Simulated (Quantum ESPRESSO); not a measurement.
# The (110) face of bcc Rb (4-atom slab): surface electronic structure, part 5 of 9

Aim: the bands that angle-resolved photoemission would see on the (110) face of bcc Rb (4-atom slab), and the vacuum level.

Quantum ESPRESSO 7.5; DFT, PBEsol, plane waves, ultrasoft GBRV pseudopotentials, scalar-relativistic (the session's first sound run).

So far. Step 2 (The crystal that the slab is cut from: self-consistent …): The run ends at a pressure of -0.05 GPa. Step 4 (Projected DOS and spectra): At the Fermi level the DOS is 1.04 states/eV a cell, and on the broadened curves Rb 5s holds 48 % of the total there.

## Step 6: Self-consistent run

The self-consistent run comes first.

The input, scf.in:

```
&control
  calculation = 'scf'
  prefix = 'pes'
  outdir = './tmp'
  pseudo_dir = './pp'
  tprnfor = .true.
/
&system
  ibrav = 0
  nat = 4
  ntyp = 1
  ecutwfc = 40.0
  ecutrho = 200.0
  occupations = 'smearing'
  nbnd = 36
  smearing = 'fd'
  degauss = 0.00367
/
&electrons
  conv_thr = 4e-09
  mixing_beta = 0.3
  electron_maxstep = 120
  mixing_mode = 'local-TF'
/
ATOMIC_SPECIES
Rb 85.4678 rb_pbesol_v1.uspp.F.UPF
CELL_PARAMETERS angstrom
 4.854072150 0.000000000 0.000000000
 -6.472094580 4.576462910 0.000000000
 0.000000000 0.000000000 27.889998680
ATOMIC_POSITIONS crystal
Rb 0.000000000 0.000000000 0.713158850
Rb -0.000000200 0.500000000 0.571052950
Rb 0.000000000 0.000000000 0.428947070
Rb -0.000000200 0.500000000 0.286841160
K_POINTS automatic
14 14 1 0 0 0
```

The run is started by

```sh
$ OMP_NUM_THREADS=1 mpirun -n 8 pw.x -nk 8 -in scf.in > scf.out
```

Log:

```text
[banner, memory and clock lines left out]
Program PWSCF v.7.5 starts

          URL

     Message from routine setup:
     using ibrav=0 with symmetry is DISCOURAGED, use correct ibrav instead

     G-vector sticks info

     bravais-lattice index     =            0
     lattice parameter (alat)  =       9.1729  a.u.
     unit-cell volume          =    4181.0106 (a.u.)^3
     number of atoms/cell      =            4
     number of atomic types    =            1
     number of electrons       =        36.00
     number of Kohn-Sham states=           36
     kinetic-energy cutoff     =      40.0000  Ry
     charge density cutoff     =     200.0000  Ry
     scf convergence threshold =      4.0E-09
     mixing beta               =       0.3000
     number of iterations used =            8  local-TF  mixing
     Exchange-correlation= SLA  PW   PSX  PSC
                           (   1   4  10   8   0   0   0)

     celldm(1)=   9.172867  celldm(2)=   0.000000  celldm(3)=   0.000000
     celldm(4)=   0.000000  celldm(5)=   0.000000  celldm(6)=   0.000000

     crystal axes: (cart. coord. in units of alat)
               a(1) = (   1.000000   0.000000   0.000000 )
               a(2) = (  -1.333333   0.942809   0.000000 )
               a(3) = (   0.000000   0.000000   5.745691 )

     reciprocal axes: (cart. coord. in units 2 pi/alat)
               b(1) = (  1.000000  1.414213 -0.000000 )
               b(2) = (  0.000000  1.060660  0.000000 )
               b(3) = (  0.000000 -0.000000  0.174043 )

     PseudoPot. # 1 for Rb read from file:
     ./pp/rb_pbesol_v1.uspp.F.UPF
     Pseudo is Ultrasoft + core correction, Zval =  9.0
     Generated by new atomic code, or converted to UPF format
     Using radial grid of  881 points,  6 beta functions with:
                l(1) =   0
                l(2) =   0
                l(3) =   1
                l(4) =   1
                l(5) =   2
                l(6) =   2
     Q(r) pseudized with  8 coefficients,  rinner =    1.900   1.900   1.900
                                                       1.900   1.900

     atomic species   valence    mass     pseudopotential
     Rb                9.00    85.46780     Rb( 1.00)

      4 Sym. Ops., with inversion, found ( 2 have fractional translation)

   Cartesian axes

     site n.     atom                  positions (alat units)
         1        Rb     tau(   1) = (   0.0000000   0.0000000   4.0975904  )
         2        Rb     tau(   2) = (  -0.6666667   0.4714045   3.2810938  )
         3        Rb     tau(   3) = (   0.0000000   0.0000000   2.4645973  )
         4        Rb     tau(   4) = (  -0.6666667   0.4714045   1.6481007  )

     number of k points=   100  Fermi-Dirac smearing, width (Ry)=  0.0037

     Number of k-points >= 100: set verbosity='high' to print them.

     Dense  grid:   199847 G-vectors     FFT dimensions: (  45,  72, 240)

     Smooth grid:   143007 G-vectors     FFT dimensions: (  40,  64, 216)

     Initial potential from superposition of free atoms

     starting charge      33.9770, renormalised to      36.0000

     negative rho (up, down):  2.898E-01 0.000E+00
     Starting wfcs are   40 randomized atomic wfcs

     per-process dynamical memory:   286.2 Mb

     Self-consistent Calculation

     iteration #  1     ecut=    40.00 Ry     beta= 0.30
     Davidson diagonalization with overlap
     ethr =  1.00E-02,  avg # of iterations =  7.2

     negative rho (up, down):  2.777E-01 0.000E+00

     total energy              =    -212.66484636 Ry
     estimated scf accuracy    <       0.60410634 Ry

     iteration #  2     ecut=    40.00 Ry     beta= 0.30
     Davidson diagonalization with overlap
     ethr =  1.68E-03,  avg # of iterations =  1.2

     negative rho (up, down):  2.360E-01 0.000E+00

     total energy              =    -212.34394790 Ry
     estimated scf accuracy    <       0.43948172 Ry

     iteration #  3     ecut=    40.00 Ry     beta= 0.30
     Davidson diagonalization with overlap
     ethr =  1.22E-03,  avg # of iterations =  2.1

     negative rho (up, down):  2.398E-01 0.000E+00

     total energy              =    -212.47739858 Ry
     estimated scf accuracy    <       0.06039667 Ry

     iteration #  4     ecut=    40.00 Ry     beta= 0.30
     Davidson diagonalization with overlap
     ethr =  1.68E-04,  avg # of iterations =  5.5

     negative rho (up, down):  2.662E-01 0.000E+00

     total energy              =    -212.45996863 Ry
     estimated scf accuracy    <       0.04943244 Ry

     iteration #  5     ecut=    40.00 Ry     beta= 0.30
     Davidson diagonalization with overlap
     ethr =  1.37E-04,  avg # of iterations =  2.1

     negative rho (up, down):  2.857E-01 0.000E+00

     total energy              =    -212.46609087 Ry
     estimated scf accuracy    <       0.00575509 Ry

     iteration #  6     ecut=    40.00 Ry     beta= 0.30
     Davidson diagonalization with overlap
     ethr =  1.60E-05,  avg # of iterations =  6.4

     negative rho (up, down):  2.845E-01 0.000E+00

     total energy              =    -212.46796642 Ry
     estimated scf accuracy    <       0.00308877 Ry

     iteration #  7     ecut=    40.00 Ry     beta= 0.30
     Davidson diagonalization with overlap
     ethr =  8.58E-06,  avg # of iterations =  5.7

     negative rho (up, down):  2.873E-01 0.000E+00

     total energy              =    -212.46326864 Ry
     estimated scf accuracy    <       0.00735022 Ry

     iteration #  8     ecut=    40.00 Ry     beta= 0.30
     Davidson diagonalization with overlap
     ethr =  8.58E-06,  avg # of iterations =  8.8

     negative rho (up, down):  2.874E-01 0.000E+00

     total energy              =    -212.46573805 Ry
     estimated scf accuracy    <       0.00165652 Ry

     iteration #  9     ecut=    40.00 Ry     beta= 0.30
     Davidson diagonalization with overlap
     ethr =  4.60E-06,  avg # of iterations =  1.3

     negative rho (up, down):  2.874E-01 0.000E+00

     total energy              =    -212.46567250 Ry
     estimated scf accuracy    <       0.00172779 Ry

     iteration # 10     ecut=    40.00 Ry     beta= 0.30
     Davidson diagonalization with overlap
     ethr =  4.60E-06,  avg # of iterations =  1.0

     negative rho (up, down):  2.825E-01 0.000E+00

     total energy              =    -212.46482242 Ry
     estimated scf accuracy    <       0.00156730 Ry

     iteration # 11     ecut=    40.00 Ry     beta= 0.30
     Davidson diagonalization with overlap
     c_bands:  1 eigenvalues not converged
     c_bands:  1 eigenvalues not converged
     c_bands:  1 eigenvalues not converged
     ethr =  4.35E-06,  avg # of iterations = 11.7

     negative rho (up, down):  2.815E-01 0.000E+00

     total energy              =    -212.46485295 Ry
     estimated scf accuracy    <       0.00058780 Ry

     iteration # 12     ecut=    40.00 Ry     beta= 0.30
     Davidson diagonalization with overlap
     ethr =  1.63E-06,  avg # of iterations =  1.9

     negative rho (up, down):  2.747E-01 0.000E+00

     total energy              =    -212.46473762 Ry
     estimated scf accuracy    <       0.00034982 Ry

     iteration # 13     ecut=    40.00 Ry     beta= 0.30
     Davidson diagonalization with overlap
     c_bands:  1 eigenvalues not converged
     ethr =  9.72E-07,  avg # of iterations =  5.9

     negative rho (up, down):  2.713E-01 0.000E+00

     total energy              =    -212.46476225 Ry
     estimated scf accuracy    <       0.00006314 Ry

     iteration # 14     ecut=    40.00 Ry     beta= 0.30
     Davidson diagonalization with overlap
     ethr =  1.75E-07,  avg # of iterations =  2.5

     negative rho (up, down):  2.699E-01 0.000E+00

     total energy              =    -212.46484004 Ry
     estimated scf accuracy    <       0.00002548 Ry

     iteration # 15     ecut=    40.00 Ry     beta= 0.30
     Davidson diagonalization with overlap
     ethr =  7.08E-08,  avg # of iterations =  4.4

     negative rho (up, down):  2.696E-01 0.000E+00

     total energy              =    -212.46485375 Ry
     estimated scf accuracy    <       0.00009379 Ry

     iteration # 16     ecut=    40.00 Ry     beta= 0.30
     Davidson diagonalization with overlap
     ethr =  7.08E-08,  avg # of iterations =  1.7

     negative rho (up, down):  2.722E-01 0.000E+00

     total energy              =    -212.46480094 Ry
     estimated scf accuracy    <       0.00008728 Ry

     iteration # 17     ecut=    40.00 Ry     beta= 0.30
     Davidson diagonalization with overlap
     ethr =  7.08E-08,  avg # of iterations =  2.5

     negative rho (up, down):  2.734E-01 0.000E+00

     total energy              =    -212.46481254 Ry
     estimated scf accuracy    <       0.00000310 Ry

     iteration # 18     ecut=    40.00 Ry     beta= 0.30
     Davidson diagonalization with overlap
     ethr =  8.61E-09,  avg # of iterations =  2.5

     negative rho (up, down):  2.732E-01 0.000E+00

     total energy              =    -212.46481313 Ry
     estimated scf accuracy    <       0.00000025 Ry

     iteration # 19     ecut=    40.00 Ry     beta= 0.30
     Davidson diagonalization with overlap
     ethr =  6.89E-10,  avg # of iterations =  4.7

     negative rho (up, down):  2.730E-01 0.000E+00

     total energy              =    -212.46481267 Ry
     estimated scf accuracy    <       0.00000012 Ry

     iteration # 20     ecut=    40.00 Ry     beta= 0.30
     Davidson diagonalization with overlap
     ethr =  3.22E-10,  avg # of iterations =  3.2

     negative rho (up, down):  2.731E-01 0.000E+00

     total energy              =    -212.46481281 Ry
     estimated scf accuracy    <       0.00000030 Ry

     iteration # 21     ecut=    40.00 Ry     beta= 0.30
     Davidson diagonalization with overlap
     ethr =  3.22E-10,  avg # of iterations =  1.8

     negative rho (up, down):  2.731E-01 0.000E+00

     total energy              =    -212.46481265 Ry
     estimated scf accuracy    <       0.00000002 Ry

     iteration # 22     ecut=    40.00 Ry     beta= 0.30
     Davidson diagonalization with overlap
     ethr =  6.22E-11,  avg # of iterations =  2.1

     negative rho (up, down):  2.731E-01 0.000E+00

     End of self-consistent calculation

     Number of k-points >= 100: set verbosity='high' to print the bands.

     the Fermi energy is     0.2456 ev

!    total energy              =    -212.46481286 Ry
     estimated scf accuracy    <          1.3E-09 Ry
     smearing contrib. (-TS)   =      -0.00229482 Ry
     internal energy E=F+TS    =    -212.46251804 Ry

     The total energy is F=E-TS. E is the sum of the following terms:
     one-electron contribution =    -464.35665411 Ry
     hartree contribution      =     232.74775736 Ry
     xc contribution           =     -51.54329225 Ry
     ewald contribution        =      70.68967096 Ry

     convergence has been achieved in  22 iterations

     negative rho (up, down):  2.731E-01 0.000E+00

     Forces acting on atoms (cartesian axes, Ry/au):

     atom    1 type  1   force =     0.00000000    0.00000000   -0.00053362
     atom    2 type  1   force =     0.00000000    0.00000000    0.00025134
     atom    3 type  1   force =     0.00000000    0.00000000   -0.00025134
     atom    4 type  1   force =     0.00000000    0.00000000    0.00053362

     Total force =     0.000834     Total SCF correction =     0.000023

     XML data file, charge density, pseudopotentials, collected wavefunctions

                                        0.00s GPU  (    1434 calls)
```

Run time: 15 min. Hardware: 8 MPI ranks of Arm Neoverse N1, shared host.

This step gave:

```
free energy  : -2890.7310 eV
Fermi energy : 0.2456 eV
```

## Step 7: Planar potential and vacuum level

pp.x writes the bare plus Hartree potential and average.x takes its planar mean, whose flat part in the vacuum is the vacuum level.

The input, pp.in:

```
&inputpp
  prefix = 'pes'
  outdir = './tmp'
  filplot = 'v.dat'
  plot_num = 11
/
```

The input, average.in:

```
1
v.dat
1.0
400
3
3.779
```

The run is started by

```sh
$ OMP_NUM_THREADS=1 pp.x -in pp.in > pp.out
$ OMP_NUM_THREADS=1 average.x < average.in > average.out
```

Log:

```text
[banner, memory and clock lines left out]
Program POST-PROC v.7.5 starts

          URL

     ./tmp/pes.save/

     IMPORTANT: XC functional enforced from input :
     Exchange-correlation= PBESOL
                           (   1   4  10   8   0   0   0)
     Any further DFT definition will be discarded
     Please, verify this is what you really want

     G-vector sticks info

     negative rho (up, down):  2.731E-01 0.000E+00

     Calling punch_plot, plot_num =  11
     Writing data to file  v.dat
     Message from routine chdens:
     namelist plot not found or invalid, exiting
```

Wall time 4 s (1 MPI rank).

Numbers from this step:

| Item | Value |
| --- | --- |
| work function, upper face | 2.282 eV |
| work function, lower face | 2.282 eV |

From the Fermi level. The planar mean, electrostatic potential by z:

z (Å), planar mean, electrostatic potential (eV) and a bar from the least value:
```
        0       2.28 ##############################
        1       2.28 ##############################
        2       2.28 ##############################
        3       2.28 ##############################
        4       2.26 ##############################
        5       2.16 ##############################
        6       1.74 ############################
        7      -0.03 ########################
        8      -8.58 
        9       0.32 #########################
       10       1.88 #############################
       11       0.14 ########################
       12      -8.46 
       13       0.45 #########################
       14       1.87 #############################
       15      -0.02 ########################
       16      -8.35 #
       17       0.58 #########################
       18       1.88 #############################
       19      -0.22 #######################
       20      -8.33 #
       21       0.36 #########################
       22       1.81 #############################
       23       2.18 ##############################
       24       2.26 ##############################
       25       2.28 ##############################
       26       2.28 ##############################
       27       2.28 ##############################
```

(Continued in part 6 of 9.)

[Logs are printed without paths, hosts, clocks, repeated set-up lines and the standing remarks that a program may print on its own settings, such as how far it seeks lower states.]

[Hosts, paths, dates, database ids (printed as entryN), source tags and the programs' standing remarks are cut or masked in the printed files.]

[Maps of the electrostatic potential energy from the unnamed code leave out the sawtooth potential of an applied field or a dipole correction, so their vacuum need not be flat; work functions include it.]
